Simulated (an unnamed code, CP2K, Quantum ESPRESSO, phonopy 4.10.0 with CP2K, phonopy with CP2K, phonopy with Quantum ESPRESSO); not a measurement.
# GaN (Fm-3m): converging finite-displacement phonons, part 3 of 3

Aim: how the phonons of GaN (Fm-3m) from displaced cells move with one setting.

Quantum ESPRESSO 7.5; DFT LDA, plane waves, GBRV ultrasoft pseudopotentials (first level; the others are named where they enter).

So far, highest optical zone-centre mode (no LO-TO term) (cm⁻¹): step 5 (force constants by phonopy, Quantum ESPRESSO LDA (own cell)) 259; step 10 (force constants by phonopy, shift 0.001 Å, LDA, phonopy 4.10.0 with CP2K) 263; step 13 (from forces to phonons, shift 0.005 Å, LDA, phonopy 4.10.0 with CP2K) 263; step 16 (force constants by phonopy, shift 0.05 Å, LDA, phonopy 4.10.0 with CP2K) 264; step 19 (from forces to phonons, shift 0.1 Å, LDA, phonopy 4.10.0 with CP2K) 270.

## Step 21: Displaced cells, shift 0.2 Å

Level of this step: DFT LDA, Gaussian and plane waves, DZVP-MOLOPT-SR-GTH basis, GTH pseudopotentials (CP2K).

forces.py

```python
import os
import numpy as np
from ase.io import read, write
from ase.units import Rydberg
from ase.calculators.cp2k import CP2K
from glob import glob

INP = '''&FORCE_EVAL
 &DFT
  &XC
   &XC_FUNCTIONAL PADE
   &END
  &END
  &MGRID
   REL_CUTOFF 60
  &END
  &QS
   EPS_DEFAULT 1E-12
  &END
  &KPOINTS
   SCHEME MONKHORST-PACK 12 12 12
   GAMMA_CENTERED T
  &END
  &SCF
   EPS_SCF 2E-8
   SCF_GUESS ATOMIC
   ADDED_MOS 8
   &DIAGONALIZATION
   &END
   &MIXING
    METHOD BROYDEN_MIXING
    ALPHA 0.2
    NBUFFER 10
   &END
   &SMEAR
    METHOD FERMI_DIRAC
    ELECTRONIC_TEMPERATURE 1160
   &END
  &END
 &END
&END'''

def calculator(label):
    return CP2K(command='mpirun -n 4 cp2k.psmp -s', label=label, xc=None, basis_set='DZVP-MOLOPT-SR-GTH', basis_set_file='BASIS_MOLOPT',
                potential_file='GTH_POTENTIALS', pseudo_potential='GTH-PADE', cutoff=1200 * Rydberg, max_scf=200,
                stress_tensor=False, print_level='MEDIUM', inp=INP)

forces = []
for name in sorted(glob('POSCAR-*')):
    atoms = read(name, format='vasp')
    atoms.calc = calculator(name.replace('POSCAR', 'disp'))
    forces.append(atoms.get_forces())
    print(name, 'energy', round(atoms.get_potential_energy(), 6), 'eV  largest force', round(float(abs(forces[-1]).max()), 5), 'eV/A', flush=True)
    atoms.calc.close()
np.save('forces.npy', np.array(forces))
```

POSCAR

```
Ga N 
 1.0000000000000000
    -2.0933384000000008    0.0000000000000000    2.0933384000000008
     0.0000000000000000    2.0933384000000004    2.0933384000000008
    -2.0933384000000004    2.0933384000000004    0.0000000000000000
 Ga  N  
   1   1
Direct
 -0.0000000000000000  0.0000000000000000  0.0000000000000000
  0.4999999999999999  0.5000000000000001  0.5000000000000000
```

displace.py

```python
import phonopy
from phonopy.interface.calculator import read_crystal_structure, write_supercells_with_displacements

cell, info = read_crystal_structure('POSCAR', interface_mode='vasp')
ph = phonopy.Phonopy(cell, supercell_matrix=[1, 1, 1], primitive_matrix='P')
ph.generate_displacements(distance=0.2)
write_supercells_with_displacements('vasp', ph.supercell, ph.supercells_with_displacements)
ph.save('phonopy_disp.yaml')
print(len(ph.supercells_with_displacements), 'displaced supercells of', len(ph.supercell), 'atoms')
```

Command:

```console
> python displace.py
> python forces.py
```

What it wrote:

```text
POSCAR-001 energy -2299.223163 eV  largest force 0.51173 eV/A
POSCAR-002 energy -2299.223155 eV  largest force 0.51197 eV/A
```

The largest force component is 0.51 eV/Å.

## Step 22: Force constants by phonopy, shift 0.2 Å

phonons.py

```python
import numpy as np
import phonopy

ph = phonopy.load('phonopy_disp.yaml', produce_fc=False, is_nac=False)
f = np.load('forces.npy')
ph.forces = f - f.mean(axis=1, keepdims=True)
ph.produce_force_constants()
ph.symmetrize_force_constants()
ph.run_qpoints([[0, 0, 0]])
print('THz', np.round(ph.qpoints.frequencies[0], 3))
ph.set_irreps([0, 0, 0], degeneracy_tolerance=0.05)
ph.show_irreps()
```

Command:

```console
> python phonons.py
```

What it wrote:

```text
THz [-0.    -0.     0.     8.708  8.708  8.708]

-------------------------------
  Irreducible representations
-------------------------------
q-point: [0. 0. 0.]
Point group: m-3m
Point group at q-point: m-3m

Original rotation matrices:

     1         2         3         4         5         6
 --------  --------  --------  --------  --------  --------
  1  0  0  -1  0  0   1  1  1  -1 -1 -1   0  1  0   0 -1  0
  0  1  0   0 -1  0   0  0 -1   0  0  1   1  0  0  -1  0  0
  0  0  1   0  0 -1  -1  0  0   1  0  0  -1 -1 -1   1  1  1

     7         8         9        10        11        12
 --------  --------  --------  --------  --------  --------
[...]
13        14        15        16        17        18
 --------  --------  --------  --------  --------  --------
[...]
37        38        39        40        41        42
[...]
43        44        45        46        47        48
[...]
Transformation matrix:

-0.500  0.000 -0.500
 0.000  0.500  0.500
 0.500  0.500  0.000

[...]
C4        S4       C4^2       sgh       C2        sgd
[...]
C4^2       sgh       C2        sgd       C3        S6
[...]
C2        sgd       C3        S6        C4        S4
[...]
C3        S6        C2        sgd       C3        S6
[...]
C4        S4        C3        S6        C4        S4
[...]
C3        S6        C2        sgd       C3        S6
 --------  --------  --------  --------  --------  --------
[...]
C2        sgd       C3        S6        C4        S4
 --------  --------  --------  --------  --------  --------
[...]
0  0 -1   0  0  1   0  0 -1   0  0  1   0  0 -1   0  0  1
  0 -1  0   0  1  0  -1  0  0   1  0  0   0  1  0   0 -1  0

Character table:

  1 (  -0.000): T1u
    ( 3,   0.0) ( 3, 180.0) ( 1,   0.0) ( 1, 180.0) ( 1, 180.0) ( 1,   0.0)
    ( 1,   0.0) ( 1, 180.0) ( 1, 180.0) ( 1,   0.0) ( 1, 180.0) ( 1,   0.0)
    ( 1, 180.0) ( 1,   0.0) ( 1, 180.0) ( 1,   0.0) ( 0,   0.0) ( 0,   0.0)
[...]
4 (   8.708): T1u
[...]
( 0,   0.0) ( 0,   0.0) ( 1, 180.0) ( 1,   0.0) ( 0,   0.0) ( 0,   0.0)
    ( 1, 180.0) ( 1,   0.0) ( 0,   0.0) ( 0,   0.0) ( 1,   0.0) ( 1, 180.0)
```

The highest optical mode goes from 259 cm⁻¹ in the first run to 290 cm⁻¹ in the same cell.

## Step 23: Side by side: Quantum ESPRESSO LDA GBRV ultrasoft 45 (own cell) and CP2K LDA DZVP-MOLOPT-SR-GTH 1200, shift 0.2 A

Worked out from the results:

```yaml
root_mean_square_difference: 31.55 cm⁻¹
largest_difference: 31.55 cm⁻¹
```

Optical modes, paired by symmetry label. Frequencies side by side, by row:

| q (reciprocal lattice) | mode | Quantum ESPRESSO LDA GBRV ultrasoft 45 (own cell) (cm⁻¹) | CP2K LDA DZVP-MOLOPT-SR-GTH 1200, shift 0.2 A (cm⁻¹) |
| --- | --- | --- | --- |
| 0 0 0 | 4 | 258.9 | 290.5 |
| 0 0 0 | 5 | 258.9 | 290.5 |
| 0 0 0 | 6 | 258.9 | 290.5 |

The largest difference on the solved modes is 31.6 cm⁻¹, 12 % of the first level's highest frequency, on a mode that goes from 259 to 290 cm⁻¹.

## Step 24: The ladder

Results are set side by side.

Optical modes at the zone centre, no LO-TO term. Levels:

| level | volume (Å³/atom) | highest (cm⁻¹) | median (cm⁻¹) | lowest optical (cm⁻¹) | imaginary modes |
| --- | --- | --- | --- | --- | --- |
| Quantum ESPRESSO LDA GBRV ultrasoft 45 (own cell) | 9.173 | 258.9 | 258.9 | 258.9 | 0 |
| CP2K LDA DZVP-MOLOPT-SR-GTH 1200, shift 0.02 A | 9.173 | 262.7 | 262.7 | 262.7 | 0 |
| CP2K LDA DZVP-MOLOPT-SR-GTH 1200, shift 0.001 A | 9.173 | 263.3 | 263.3 | 263.3 | 0 |
| CP2K LDA DZVP-MOLOPT-SR-GTH 1200, shift 0.005 A | 9.173 | 263 | 263 | 263 | 0 |
| CP2K LDA DZVP-MOLOPT-SR-GTH 1200, shift 0.05 A | 9.173 | 264.4 | 264.4 | 264.4 | 0 |
| CP2K LDA DZVP-MOLOPT-SR-GTH 1200, shift 0.1 A | 9.173 | 270 | 270 | 270 | 0 |
| CP2K LDA DZVP-MOLOPT-SR-GTH 1200, shift 0.2 A | 9.173 | 290.5 | 290.5 | 290.5 | 0 |

The highest mode spans 258.9 to 290.5 cm⁻¹ over the rows.

## Step 25: Outcome

```json
{"space group after relaxation": "Fm-3m", "highest and lowest optical mode, Quantum ESPRESSO LDA GBRV ultrasoft 45 (own cell)": "259 and 259 cm⁻¹", "highest and lowest optical mode, CP2K LDA DZVP-MOLOPT-SR-GTH 1200, shift 0.02 A": "263 and 263 cm⁻¹", "highest and lowest optical mode, CP2K LDA DZVP-MOLOPT-SR-GTH 1200, shift 0.001 A": "263 and 263 cm⁻¹", "highest and lowest optical mode, CP2K LDA DZVP-MOLOPT-SR-GTH 1200, shift 0.005 A": "263 and 263 cm⁻¹", "highest and lowest optical mode, CP2K LDA DZVP-MOLOPT-SR-GTH 1200, shift 0.05 A": "264 and 264 cm⁻¹", "highest and lowest optical mode, CP2K LDA DZVP-MOLOPT-SR-GTH 1200, shift 0.1 A": "270 and 270 cm⁻¹", "highest and lowest optical mode, CP2K LDA DZVP-MOLOPT-SR-GTH 1200, shift 0.2 A": "290 and 290 cm⁻¹", "highest optical zone-centre mode (no LO-TO term) (first level)": "258.9 cm⁻¹"}
```

What this shows: Beside shift 0.02 A, shift 0.001 A, shift 0.005 A and shift 0.05 A hold all modes within the tolerance of 3 cm⁻¹, while shift 0.2 A moves one by 27.8 cm⁻¹. Against the plane-wave reference shift 0.02 A misses by 1.5 % of its highest frequency (root mean square), an offset that the series doesn't resolve (program, basis, potentials). With Quantum ESPRESSO LDA the optical modes of GaN at the zone centre lie at 259 cm⁻¹, so it is stable at Γ. Without the LO-TO term the highest polar mode is the transverse one. No row of the table has an imaginary mode at the zone centre; other wavevectors were not solved. All members share one cell. Only the limit of small shifts gives harmonic frequencies; anharmonic terms grow as the square of the shift, soonest in soft modes. Linewidths and thermal expansion are left out. The unnamed code's run uses PAW files made for PBE under another functional. The structure comes from a database and need not be the phase that is stable at ambient conditions. The electrons are smeared by 0.0999611 eV in the forces, which acts like an electron temperature; in a metal or semimetal, modes can move by several per cent with it and with the k mesh.

[Host names and launcher messages were left out of these logs when they were recorded.]

[Logs are printed without paths, hosts, clocks, repeated set-up lines and the standing remarks that a program may print on its own settings, such as how far it seeks lower states.]

[Hosts, paths, dates, database ids (printed as entryN), source tags and the programs' standing remarks are cut or masked in the printed files.]
